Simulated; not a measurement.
# What other settings do to the phonons of CsI (Pm-3m), part 2 of 3

Which inputs matter for the phonons of CsI (Pm-3m), and which break the run?

DFT PBEsol, scalar-relativistic, plane waves, PAW.

So far, highest frequency on the path or at a solved wavevector (cm⁻¹): step 2 (phonons on a q mesh) 86.8.

## Step 3: Test: Methfessel-Paxton smearing 0.05 eV

The change under test: Methfessel-Paxton smearing 0.05 eV. Smearing changes how the states near the Fermi level or the gap screen a displacement. Against the base run the input also has no Raman tensors.

input.yaml

```yaml
crystal:
  lattice:
    - [4.5070982823, 0.0, 0.0]
    - [0.0, 4.5070982823, 0.0]
    - [0.0, 0.0, 4.5070982823]
  atoms:
    - { symbol: Cs, position: [0.0, 0.0, 0.0] }
    - { symbol: I, position: [0.5, 0.5, 0.5] }
kpoints:
  mp_grid: { grid: [6, 6, 6] }
hamiltonian:
  xc: pbesol
scf:
  occupations: { method: methfessel_paxton, width: 0.05 }
output:
  eigenvalues: true
phonons:
  method: dfpt
  dielectric: true
  rigid_motions: translations
  qmesh: [2, 2, 2]
  temperatures: { t_max: 1000, t_step: 50 }
  qpath:
    path:
      - [[0.0, 0.0, 0.0], [0.0, 0.5, 0.0], [0.5, 0.5, 0.0], [0.0, 0.0, 0.0], [0.5, 0.5, 0.5], [0.0, 0.5, 0.0]]
      - [[0.5, 0.5, 0.5], [0.5, 0.5, 0.0]]
    npoints: 10
```

Launch:

```
dft run input.yaml --threads 4 --pin off --max-ram 7168MiB --backend cpu --events-out ev --progress --plain --runs-dir out
```

Numbers of over 12 decimals in the logs are rounded to 6 here.

Output:

```text
[...]
Crystal: 2 atoms, lattice volume = 91.557 Å³
Basis set: ecut = 420 eV, 1791 PW (Γ), exchange–correlation on 64×64×64 points (8 copies of the dense FFT grid, shifted against one another)
Bands: 17, of which v1, the nominal top of the filled ones, is band 13 counted from 1 (12 counted from 0)
Symmetry: 48 space group operations
k-points: 40 of 216 (irreducible under 8 space group operations, time reversal used)
[...]
SCF iter   1: F=—  HF=-13021.172224 eV  |F-HF|=—  |Δ(HF+E_count)|=         —  Δρ=1.66e-3  dr2=3.13e-3  ethr=1.77e-3  ⟨swp⟩=8.3  Hψ=3950  notcnv=0
[...]
SCF iter   7: F=-13021.172855 eV  HF=-13021.172855 eV  |F-HF|=3.82e-11  |Δ(HF+E_count)|=  8.28e-10  S|Δr|=    0.00e0  Δρ=1.23e-7  dr2=1.37e-11  ethr=1.00e-12  ⟨swp⟩=9.4  Hψ=4207  notcnv=0
SCF 1 converged in 7 iterations: F = -13021.172855 eV  dr2 = 1.37e-11
[...]
Bands: 14, of which v1, the nominal top of the filled ones, is band 13 counted from 1 (12 counted from 0)
k-points: 10 of 216
[...]
Eigensolver: Dense (10 Hₖ)
SCF iter   1: F=—  HF=-13021.171151 eV  |F-HF|=—  |Δ(HF+E_count)|=         —  Δρ=5.36e-5  dr2=5.41e-7  ethr=1.00e-1
[...]
SCF iter   3: F=-13021.171153 eV  HF=-13021.171153 eV  |F-HF|=1.25e-8  |Δ(HF+E_count)|=   3.63e-7  S|Δr|=    0.00e0  Δρ=4.86e-6  dr2=8.44e-9  ethr=5.23e-10
SCF 1 converged in 3 iterations: F = -13021.171153 eV  dr2 = 8.44e-9
[...]
NSCF: frozen V_eff on 20 k-points
WARN: eigensolver did not converge in 6 slots of this pass, the one above among them; of largest residual over every band (k=2): 1 band(s) unlocked (lowest unlocked band 16, counted from 0; max residual 2.82e-4 eV among the unlocked bands, 2.82e-4 eV over every band); of lowest unlocked band (k=2): band 16
[...]
SCF converged after 7 iterations
Stability not checked: this state was not tested for a lower state beside it, because cold or Methfessel-Paxton smearing, or corrected tetrahedra, fill the levels in a way that the test cannot read (fill_not_monotonic; see scf.lower_state_search)
Free energy (F): -13021.172855 eV
[...]
Internal energy: -13021.172855 eV  (E = F + TS)
E sigma→0 (E₀):  -13021.172855 eV
Fermi energy:    6.151324 eV
Step filling:    the computed levels leave a gap of 3.8453 eV = 76.9 smearing widths at the electron count; against every level under it full and every level over it empty, smearing changes F+E_penalty+E_count by +0.00e0 meV and its σ→0 estimate by +0.00e0 meV
[...]
--- Band table (eV; the first three rows and the last of 40) ---
  k-point 0: bands = [... 9 lower, -2.7445, 4.1492, 4.1492, 4.1492, 8.0736, 8.2611, 8.2611, 12.0810]
  k-point 1: bands = [... 9 lower, -2.7254, 3.6279, 4.1045, 4.1045, 8.4325, 8.6494, 8.9515, 11.9713]
  k-point 2: bands = [... 9 lower, -2.6866, 2.8565, 4.0121, 4.0121, 8.9096, 9.8646, 10.3505, 11.6081]
  k-point 39: bands = [... 9 lower, -3.0317, 2.8016, 2.8016, 2.8016, 11.4279, 11.4279, 11.4279, 12.2418]
[...]
ASR residual: 1.933e-4 → 0.000e0 eV/Å²; symmetrization residual: 3.899e-5 eV/Å²
  ASR residual per site (eV/Å²): 4.62e-5 1.93e-4
  Γ frequencies (cm⁻¹): 0.00 0.00 0.00 58.32 58.32 58.32
  ε∞ (high-frequency dielectric tensor):
        3.497436     0.000000     0.000000
        0.000000     3.497436     0.000000
        0.000000     0.000000     3.497436
  ε⁰ (static dielectric tensor: ions relaxed, cell fixed):
        7.745828     0.000000    -0.000000
        0.000000     7.745828     0.000000
       -0.000000     0.000000     7.745828
  ε⁰ − ε∞ (ionic part):
        4.248392    -0.000000    -0.000000
       -0.000000     4.248392     0.000000
       -0.000000     0.000000     4.248392
[...]
Born effective charges Z* (e; rows j = field, columns β = displacement):
    site 0:
         1.32113   -0.00000    0.00000
        -0.00000    1.32113    0.00000
         0.00000    0.00000    1.32113
    site 1:
        -1.32113    0.00000    0.00000
         0.00000   -1.32113   -0.00000
         0.00000   -0.00000   -1.32113
  Z* charge neutrality: 3.993e-3 e pre-enforcement
  solved inside a basis spanned on kpoints, on 6×6×6 k-points, its susceptibility summed on 10×10×10: ε∞ is read to err by 9.1e-3, Z* by 2.0e-2 e (field_mesh: kpoints solves on kpoints); Z* is corrected for what the basis lacks
  optical modes at Γ without the LO–TO term, one row a degenerate level:
      ω (cm⁻¹)  modes    IR ((D/Å)²/amu)
         58.32      3             1.8608
  optical modes at Γ + LO–TO along q̂ = [1.0000, 0.0000, 0.0000]:
      ω (cm⁻¹)  modes    IR ((D/Å)²/amu)
         58.32      2             1.2406
         86.79      1             0.6203
  optical modes at Γ + LO–TO along q̂ = [0.0000, 1.0000, 0.0000]:
      ω (cm⁻¹)  modes    IR ((D/Å)²/amu)
         58.32      2             1.2406
         86.79      1             0.6203
  optical modes at Γ + LO–TO along q̂ = [0.0000, 0.0000, 1.0000]:
      ω (cm⁻¹)  modes    IR ((D/Å)²/amu)
         58.32      2             1.2406
         86.79      1             0.6203
--- Phonons (arbitrary-q DFPT): 4 irreducible q on the 2×2×2 mesh ---
[...]
interpolated dispersion: 63 rows × 6 modes
[...]
```

It took 56 s on 4 threads of Intel Xeon 6975P-C (Granite Rapids), shared host; peak memory 0.67 GiB; 2.2 min of CPU time.

Numbers from this step:

```
sum-rule residual before enforcement           : 1.93e-4 eV/Å²
miss of the charge sum rule                    : 0.003993 e
estimated error of the dielectric tensor       : 0.009125
estimated error of the Born charges            : 0.02044 e
mean high-frequency dielectric constant        : 3.497
largest Born charge (third of the trace)       : 1.321 e
mean static dielectric constant                : 7.746
top of the zone-centre spectrum with the field : 86.79 cm⁻¹
```

Frequencies (cm⁻¹) solved at each irreducible wavevector; negative means imaginary. Frequencies by wavevector, by row:

| q in reciprocal lattice units | star | mode 1 | mode 2 | mode 3 | mode 4 | mode 5 | mode 6 |
| --- | --- | --- | --- | --- | --- | --- | --- |
| 0 0 0 | 1 | 0 | 0 | 0 | 58.3 | 58.3 | 58.3 |
| 0 0 -0.5 | 3 | 38.3 | 38.3 | 43.9 | 43.9 | 67.3 | 68.3 |
| 0 -0.5 -0.5 | 3 | 35.7 | 40.3 | 40.7 | 40.7 | 66.7 | 66.7 |
| -0.5 -0.5 -0.5 | 1 | 51.9 | 51.9 | 51.9 | 58.6 | 58.6 | 58.6 |

Without the LO-TO term. Patterns of degenerate modes are one choice out of their space. Modes at Γ, with each element's share of the kinetic energy:

| mode | frequency (cm⁻¹) | symmetry | Cs % | I % |
| --- | --- | --- | --- | --- |
| 1 | 0.0 | acoustic | 51 | 49 |
| 2 | 0.0 | acoustic | 51 | 49 |
| 3 | 0.0 | acoustic | 51 | 49 |
| 4 | 58.3 | T1u | 49 | 51 |
| 5 | 58.3 | T1u | 49 | 51 |
| 6 | 58.3 | T1u | 49 | 51 |

Displacements in mode 6 (58.3 cm⁻¹), the largest set to 1:
```
Cs1  0.00 -0.02 -0.95
I2   0.00  0.02  1.00
```

With Methfessel-Paxton smearing 0.05 eV the modes on the same q mesh, paired by rank, move by less than 0.1 cm⁻¹. The gap is many times the width, so the smearing changes the occupations by next to nothing.

## Step 4: Test: first element's mass doubled

The change under test: first element's mass doubled. Force constants stay, and frequencies scale with the masses. Against the base run the input also has no Raman tensors.

Edit input.yaml of step 3 so:

```diff
@@ -13,3 +13,3 @@
 scf:
-  occupations: { method: methfessel_paxton, width: 0.05 }
+  occupations: { method: fixed }
 output:
@@ -27 +27,2 @@
     npoints: 10
+  masses: [{ species: Cs, mass: 265.811 }]
```

Output:

```text
[...]
Crystal: 2 atoms, lattice volume = 91.557 Å³
Basis set: ecut = 420 eV, 1791 PW (Γ), exchange–correlation on 64×64×64 points (8 copies of the dense FFT grid, shifted against one another)
Bands: 17, of which v1, the nominal top of the filled ones, is band 13 counted from 1 (12 counted from 0)
Symmetry: 48 space group operations
k-points: 40 of 216 (irreducible under 8 space group operations, time reversal used)
[...]
SCF iter   1: F=—  HF=-13021.172272 eV  |F-HF|=—  |Δ(HF+E_count)|=         —  Δρ=1.66e-3  dr2=3.14e-3  ethr=1.77e-3  ⟨swp⟩=6.0  Hψ=3215  notcnv=0  defer=69
[...]
SCF iter   7: F=-13021.172855 eV  HF=-13021.172855 eV  |F-HF|=2.55e-11  |Δ(HF+E_count)|=   1.32e-9  Δρ=1.92e-7  dr2=4.18e-11  ethr=1.00e-12  ⟨swp⟩=9.8  Hψ=5220  notcnv=0
SCF 1 converged in 7 iterations: F = -13021.172855 eV  dr2 = 4.18e-11
[...]
Bands: 14, of which v1, the nominal top of the filled ones, is band 13 counted from 1 (12 counted from 0)
k-points: 10 of 216
[...]
Eigensolver: Dense (10 Hₖ)
SCF iter   1: F=—  HF=-13021.171151 eV  |F-HF|=—  |Δ(HF+E_count)|=         —  Δρ=5.37e-5  dr2=5.45e-7  ethr=1.00e-1
[...]
SCF iter   3: F=-13021.171153 eV  HF=-13021.171153 eV  |F-HF|=1.27e-8  |Δ(HF+E_count)|=   3.63e-7  Δρ=4.89e-6  dr2=8.59e-9  ethr=5.25e-10
SCF 1 converged in 3 iterations: F = -13021.171153 eV  dr2 = 8.59e-9
[...]
SCF converged after 7 iterations
Free energy (F): -13021.172855 eV
[...]
Internal energy: -13021.172855 eV  (E = F + TS)
E sigma→0 (E₀):  -13021.172855 eV
Fermi energy:    4.228317 eV
[...]
--- Band table (eV; the first three rows and the last of 40) ---
  k-point 0: bands = [... 9 lower, -2.7445, 4.1492, 4.1492, 4.1492, 8.0736, 8.2611, 8.2611, 12.0810]
  k-point 1: bands = [... 9 lower, -2.7254, 3.6279, 4.1045, 4.1045, 8.4325, 8.6494, 8.9515, 11.9713]
  k-point 2: bands = [... 9 lower, -2.6866, 2.8565, 4.0121, 4.0121, 8.9096, 9.8646, 10.3505, 11.6081]
  k-point 39: bands = [... 9 lower, -3.0317, 2.8016, 2.8016, 2.8016, 11.4279, 11.4279, 11.4279, 12.2418]
[...]
ASR residual: 5.420e-5 → 0.000e0 eV/Å²; symmetrization residual: 4.463e-5 eV/Å²
  ASR residual per site (eV/Å²): 1.94e-5 5.42e-5
  Γ frequencies (cm⁻¹): 0.00 0.00 0.00 50.70 50.70 50.70
  ε∞ (high-frequency dielectric tensor):
        3.497436     0.000000     0.000000
        0.000000     3.497436     0.000000
        0.000000     0.000000     3.497436
  ε⁰ (static dielectric tensor: ions relaxed, cell fixed):
        7.745868    -0.000000     0.000000
       -0.000000     7.745868     0.000000
        0.000000     0.000000     7.745868
  ε⁰ − ε∞ (ionic part):
        4.248431    -0.000000     0.000000
       -0.000000     4.248431     0.000000
        0.000000     0.000000     4.248431
[...]
Born effective charges Z* (e; rows j = field, columns β = displacement):
    site 0:
         1.32113    0.00000    0.00000
        -0.00000    1.32113    0.00000
        -0.00000    0.00000    1.32113
    site 1:
        -1.32113   -0.00000   -0.00000
         0.00000   -1.32113   -0.00000
         0.00000    0.00000   -1.32113
  Z* charge neutrality: 3.993e-3 e pre-enforcement
[...]
optical modes at Γ without the LO–TO term, one row a degenerate level:
      ω (cm⁻¹)  modes    IR ((D/Å)²/amu)
         50.70      3             1.4064
  optical modes at Γ + LO–TO along q̂ = [1.0000, 0.0000, 0.0000]:
      ω (cm⁻¹)  modes    IR ((D/Å)²/amu)
         50.70      2             0.9376
         75.45      1             0.4688
  optical modes at Γ + LO–TO along q̂ = [0.0000, 1.0000, 0.0000]:
      ω (cm⁻¹)  modes    IR ((D/Å)²/amu)
         50.70      2             0.9376
         75.45      1             0.4688
  optical modes at Γ + LO–TO along q̂ = [0.0000, 0.0000, 1.0000]:
      ω (cm⁻¹)  modes    IR ((D/Å)²/amu)
         50.70      2             0.9376
         75.45      1             0.4688
--- Phonons (arbitrary-q DFPT): 4 irreducible q on the 2×2×2 mesh ---
[...]
interpolated dispersion: 63 rows × 6 modes
[...]
```

Elapsed: 55 s, on 4 threads; peak memory 0.68 GiB; 2.2 min of CPU time.

This step gave:

* sum-rule residual before enforcement: 5.42e-5 eV/Å²
* highest frequency on the path or at a solved wavevector: 75.5 cm⁻¹
* mean frequency: 42.5 cm⁻¹
* Debye temperature (second moment): 83 K
* logarithmic mean frequency: 39.8 cm⁻¹
* highest optical mode at the zone centre (no LO-TO term): 50.7 cm⁻¹
* lowest optical zone-centre mode: 50.7 cm⁻¹
* top of the zone-centre spectrum with the field: 75.45 cm⁻¹
* lowest mode on the q mesh (acoustic modes at Γ apart): 25.23 cm⁻¹
* zero-point energy per atom: 7.9 meV
* heat capacity at 300 K: 24.84 J/(mol atoms K)
* vibrational entropy at 300 K: 66.29 J/(mol atoms K)

Frequencies (cm⁻¹) solved at each irreducible wavevector; negative means imaginary. Frequencies by wavevector, by row:

| q in reciprocal lattice units | star | mode 1 | mode 2 | mode 3 | mode 4 | mode 5 | mode 6 |
| --- | --- | --- | --- | --- | --- | --- | --- |
| 0 0 0 | 1 | 0 | 0 | 0 | 50.7 | 50.7 | 50.7 |
| 0 0 -0.5 | 3 | 27.1 | 27.1 | 43.9 | 43.9 | 48.3 | 67.3 |
| 0 -0.5 -0.5 | 3 | 25.2 | 31.5 | 31.5 | 40.3 | 60.9 | 60.9 |
| -0.5 -0.5 -0.5 | 1 | 36.7 | 36.7 | 36.7 | 58.6 | 58.6 | 58.6 |

With first element's mass doubled the modes on the same q mesh, paired by rank, move by up to 18.9 cm⁻¹.

(Continued in part 3 of 3.)

[Logs are printed without paths, hosts, clocks, repeated set-up lines and the standing remarks that a program may print on its own settings, such as how far it seeks lower states.]

[Hosts, paths, dates, database ids (printed as entryN), source tags and the programs' standing remarks are cut or masked in the printed files.]
